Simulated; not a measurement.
# FeS2 (Marcasite): G0W0 against the exchange fraction of its start, part 2 of 2

How do the start's gap and the G0W0 gap of FeS2 (Marcasite) follow the exact-exchange fraction?

G0W0 on a series of starts, plane waves, PAW. Known limits of the many-body steps: not at the basis limit; no spin polarisation; d states lean on the start; coarse k mesh.

So far. Step 6 (Start PBE with 40 % exact exchange): Against the run with 4×4×4 mesh, 336 empty bands, screening to 150 eV on PBE with 30 % exact exchange, the gap moves by +0.40 eV, while the start moved by +0.85 eV.

The database entry behind the starting cell differs from later determinations by our own check (an axis about 0.6 % short against later determinations), so it need not match the best structure at ambient conditions.

In doubt: one-shot GW on d or f shells is unsure, so the values of those runs are not to be relied on; masses and optical values from hybrid runs of this build are listed as unsure, which bears on the screening that GW takes from such a start.

### 7. Start PBE with 75 % exact exchange

This step: G0W0 on PBE (exact-exchange fraction 0.75), plane waves, PAW.

Input file input.yaml:

```yaml
crystal:
  lattice:
    - [4.44, 0.0, 0.0]
    - [0.0, 5.39, 0.0]
    - [0.0, 0.0, 3.37]
  atoms:
    - { symbol: Fe, position: [0.0, 0.0, 0.0] }
    - { symbol: Fe, position: [0.5, 0.5, 0.5] }
    - { symbol: S, position: [0.203, 0.375, 0.0] }
    - { symbol: S, position: [0.297, 0.875, 0.5] }
    - { symbol: S, position: [0.797, 0.625, 0.0] }
    - { symbol: S, position: [0.703, 0.125, 0.5] }
kpoints:
  mp_grid: { grid: [4, 4, 4] }
hamiltonian:
  xc: { exchange: pbe, correlation: pbe, exx: { coeff: 0.75 } }
scf:
  occupations: { method: fixed }
gw:
  n_empty_bands: 336
  ecut_chi: 150.0
  qp_bands: [v2, c2]
  qp_kpoints: band_edges
  screening: { model: contour_deformation }
```

The run is started by

```
dft run input.yaml --threads 2 --pin off --max-ram 92160MiB --backend cuda --events-out ev --progress --plain --runs-dir out --devices 1 --max-vram 13GiB  # rebuilt from the run's record
```

Numbers of over 12 decimals in the logs are rounded to 6 here.

What it wrote:

```text
GPUs: using 1 of 1 available (devices: 1).
[...]
GPU FFT provider: cuFFT
GPU libraries: cuBLAS 13.8.2, cuFFT 12.4.0, cuSOLVER 12.3.4
Crystal: 6 atoms, lattice volume = 80.649 Å³
Basis set: ecut = 420 eV, 1587 PW (Γ)
Bands: 34, of which v1, the nominal top of the filled ones, is band 28 counted from 1 (27 counted from 0)
Symmetry: 8 space group operations
[...]
k-points: 27 of 64
[...]
1    29     16.0742   -12.0578    -3.3138   -14.4018  0.8655    15.1069    15.1043  root
     1    30     17.3742   -12.7101    -3.7570   -15.2048  0.8593    16.1168    16.1119  root
[...]
26    27      7.0142   -21.6876     1.9405   -21.9257  0.8558     9.1776     9.1928  root
    26    28      7.0142   -21.6876     1.9405   -21.9257  0.8558     9.1776     9.1928  root
    26    29     16.6643   -11.1269    -3.5851   -13.5436  0.8662    15.4997    15.4958  root
    26    30     16.6643   -11.1269    -3.5851   -13.5436  0.8662    15.4997    15.4958  root
[key lines of the parts left out:]
Free energy (F): -12575.853261 eV
Fermi energy:    8.753857 eV
```

It took 71 s on 1 × NVIDIA H100 80GB HBM3 (shared by 6 runs) with 2 threads of AMD EPYC 7R13 (Zen 3), shared host; peak memory 2.2 GiB.

This step gave:

```yaml
bands_summed: 364
rpa_eps_infinity_on_this_mesh_eigenvalues: 3.591, 4.009, 4.320
plane_waves_in_the_screening_matrix: 345
g0w0_gap_on_the_mesh: 4.055 eV
k_of_the_valence_top: -0.5, 0, 0
k_of_the_conduction_bottom: 0, 0.25, 0
starting_gap_on_the_mesh: 7.218 eV
least_direct_g0w0_gap_on_the_computed_points: 4.671 eV
```

Against the run with 4×4×4 mesh, 336 empty bands, screening to 150 eV on PBE with 40 % exact exchange, the gap moves by +1.67 eV, while the start moved by +2.95 eV.

### 8. Start Hartree-Fock

This step: G0W0 on Hartree-Fock, plane waves, PAW.

Edit input.yaml of step 7 so:

```diff
@@ -15,3 +15,3 @@
 hamiltonian:
-  xc: { exchange: pbe, correlation: pbe, exx: { coeff: 0.75 } }
+  xc: hf
 scf:
```

What it wrote:

```text
GPUs: using 1 of 1 available (devices: 1).
[...]
GPU FFT provider: cuFFT
GPU libraries: cuBLAS 13.8.2, cuFFT 12.4.0, cuSOLVER 12.3.4
Crystal: 6 atoms, lattice volume = 80.649 Å³
Basis set: ecut = 420 eV, 1587 PW (Γ)
Bands: 34, of which v1, the nominal top of the filled ones, is band 28 counted from 1 (27 counted from 0)
Symmetry: 8 space group operations
[...]
k-points: 27 of 64
[...]
1    29     18.5752   -10.9209    -3.0376   -10.9362  0.8871    15.5703    15.5528  root
     1    30     20.0637   -11.5588    -3.3415   -11.5712  0.8823    16.7583    16.7345  root
[...]
26    27      7.2712   -20.7036     1.7367   -20.6892  0.8794     8.9862     8.9934  root
    26    28      7.2712   -20.7036     1.7367   -20.6892  0.8794     8.9862     8.9934  root
    26    29     19.2960   -10.5390    -3.2398   -10.5557  0.8866    16.0938    16.0729  root
    26    30     19.2960   -10.5390    -3.2398   -10.5557  0.8866    16.0938    16.0729  root
[key lines of the parts left out:]
Free energy (F): -12443.305319 eV
Fermi energy:    8.944517 eV
```

Run time: 81 s. Hardware: 1 × NVIDIA H100 80GB HBM3 (shared by 6 runs) with 2 threads; peak memory 2.1 GiB.

Numbers from this step:

```yaml
bands_summed: 364
rpa_eps_infinity_on_this_mesh_eigenvalues: 2.950, 3.267, 3.513
plane_waves_in_the_screening_matrix: 345
g0w0_gap_on_the_mesh: 4.790 eV
k_of_the_valence_top: -0.5, 0, 0
k_of_the_conduction_bottom: 0, 0.25, 0
starting_gap_on_the_mesh: 9.591 eV
least_direct_g0w0_gap_on_the_computed_points: 5.293 eV
```

Against the run with 4×4×4 mesh, 336 empty bands, screening to 150 eV on PBE with 75 % exact exchange, the gap moves by +0.73 eV, while the start moved by +2.37 eV.

### 9. The series

All with 4×4×4 mesh, 336 empty bands, screening to 150 eV. The hybrids mix exact exchange into PBE; the row at zero is PBE, and that at one is Hartree-Fock, without correlation. Times are wall times on 1 × NVIDIA H100 80GB HBM3 (shared by 6 runs) with 2 threads of AMD EPYC 7R13 (Zen 3), shared host, good to a factor of about two.

| exact-exchange fraction | starting gap (eV) | G0W0 gap (eV) | shift (eV) | mean RPA ε∞ | time |
| --- | --- | --- | --- | --- | --- |
| 0 | 0.90 | 0.74 | −0.17 | 19.74 | 34 s |
| 0.1 | 1.84 | 1.15 | −0.69 | 12.71 | 87 s |
| 0.2 | 2.60 | 1.62 | −0.98 | 9.25 | 73 s |
| 0.3 | 3.42 | 1.98 | −1.44 | 7.25 | 73 s |
| 0.4 | 4.27 | 2.38 | −1.89 | 6.00 | 65 s |
| 0.75 | 7.22 | 4.06 | −3.16 | 3.97 | 71 s |
| 1 | 9.59 | 4.79 | −4.80 | 3.24 | 81 s |

How the two edges are built up, in eV (the quasiparticle level is the starting level plus Σx plus Σc less Vxc):

| run | edge | start | Σx | Σc | Vxc | Z | QP |
| --- | --- | --- | --- | --- | --- | --- | --- |
| PBE | valence top | 12.67 | -33.02 | 5.24 | -28.29 | 0.66 | 13.18 |
| PBE | conduction bottom | 13.86 | -11.92 | -3.74 | -15.71 | 0.75 | 13.92 |
| Hartree-Fock | valence top | 8.84 | -21.47 | 1.80 | -21.44 | 0.88 | 10.61 |
| Hartree-Fock | conduction bottom | 18.54 | -10.00 | -3.16 | -10.02 | 0.89 | 15.40 |

For a hybrid start, Vxc holds its share of exact exchange. Where G0W0 reorders the edges (PBE and Hartree-Fock), the two states listed lie further apart at the start than the starting gap.

### 10. Results

```
PBE                          : start 0.90 eV, G0W0 0.74 eV
PBE with 10 % exact exchange : start 1.84 eV, G0W0 1.15 eV
PBE with 20 % exact exchange : start 2.60 eV, G0W0 1.62 eV
PBE with 30 % exact exchange : start 3.42 eV, G0W0 1.98 eV
PBE with 40 % exact exchange : start 4.27 eV, G0W0 2.38 eV
PBE with 75 % exact exchange : start 7.22 eV, G0W0 4.06 eV
Hartree-Fock                 : start 9.59 eV, G0W0 4.79 eV
known limits                 : not at the basis limit; no spin polarisation; d states lean on the start; coarse k mesh
```

**Reading.** From 0 to 1 the starting gap changes by +8.69 eV and the G0W0 gap by +4.05 eV, while the mean ε∞ goes from 19.74 to 3.24. Between PBE with 40 % exact exchange and PBE with 75 % exact exchange the G0W0 valence edge passes to a state of another character (Σx -33.7 against -22.1 eV), so the series joins unlike states. Near the crossing the other state may lie outside the window of levels solved, and the gap is then an upper bound. Bands and cutoff are finite, so the gap is not at the basis limit. The miss can reach some tenths of an eV and take either sign; the mesh is an error of its own. The 4×4×4 mesh is coarse for this cell (its supercell is 13 Å along the shortest edge). The RPA ε∞ on it, from the PBE start, is 18.35, 19.88 and 21.00; such meshes misread the long-range screening, most where the gap is narrow. The program warns that the mesh is coarse for exact exchange, which bears on the hybrid start's gap. The runs have no spin polarisation. For a closed low-spin shell that is the natural state; where a d or f shell is open it is a constraint, and the gap is then not the crystal's own. With d states at the gap, one-shot GW leans hard on its start.

[Paths, hosts, dates, memory and timing lines, banners, echoed tables and standing remarks are left out of the program output.]

[Logs are printed without paths, hosts, clocks, repeated set-up lines and the standing remarks that a program may print on its own settings, such as how far it seeks lower states.]

[Runs of the session that timed out or met a known fault of the program may be left out.]

[Cells called generated may have been cut or substituted from an entry of the Crystallography Open Database or the Materials Project.]

[Hosts, paths, dates, database ids (printed as entryN), source tags and the programs' standing remarks are cut or masked in the printed files.]
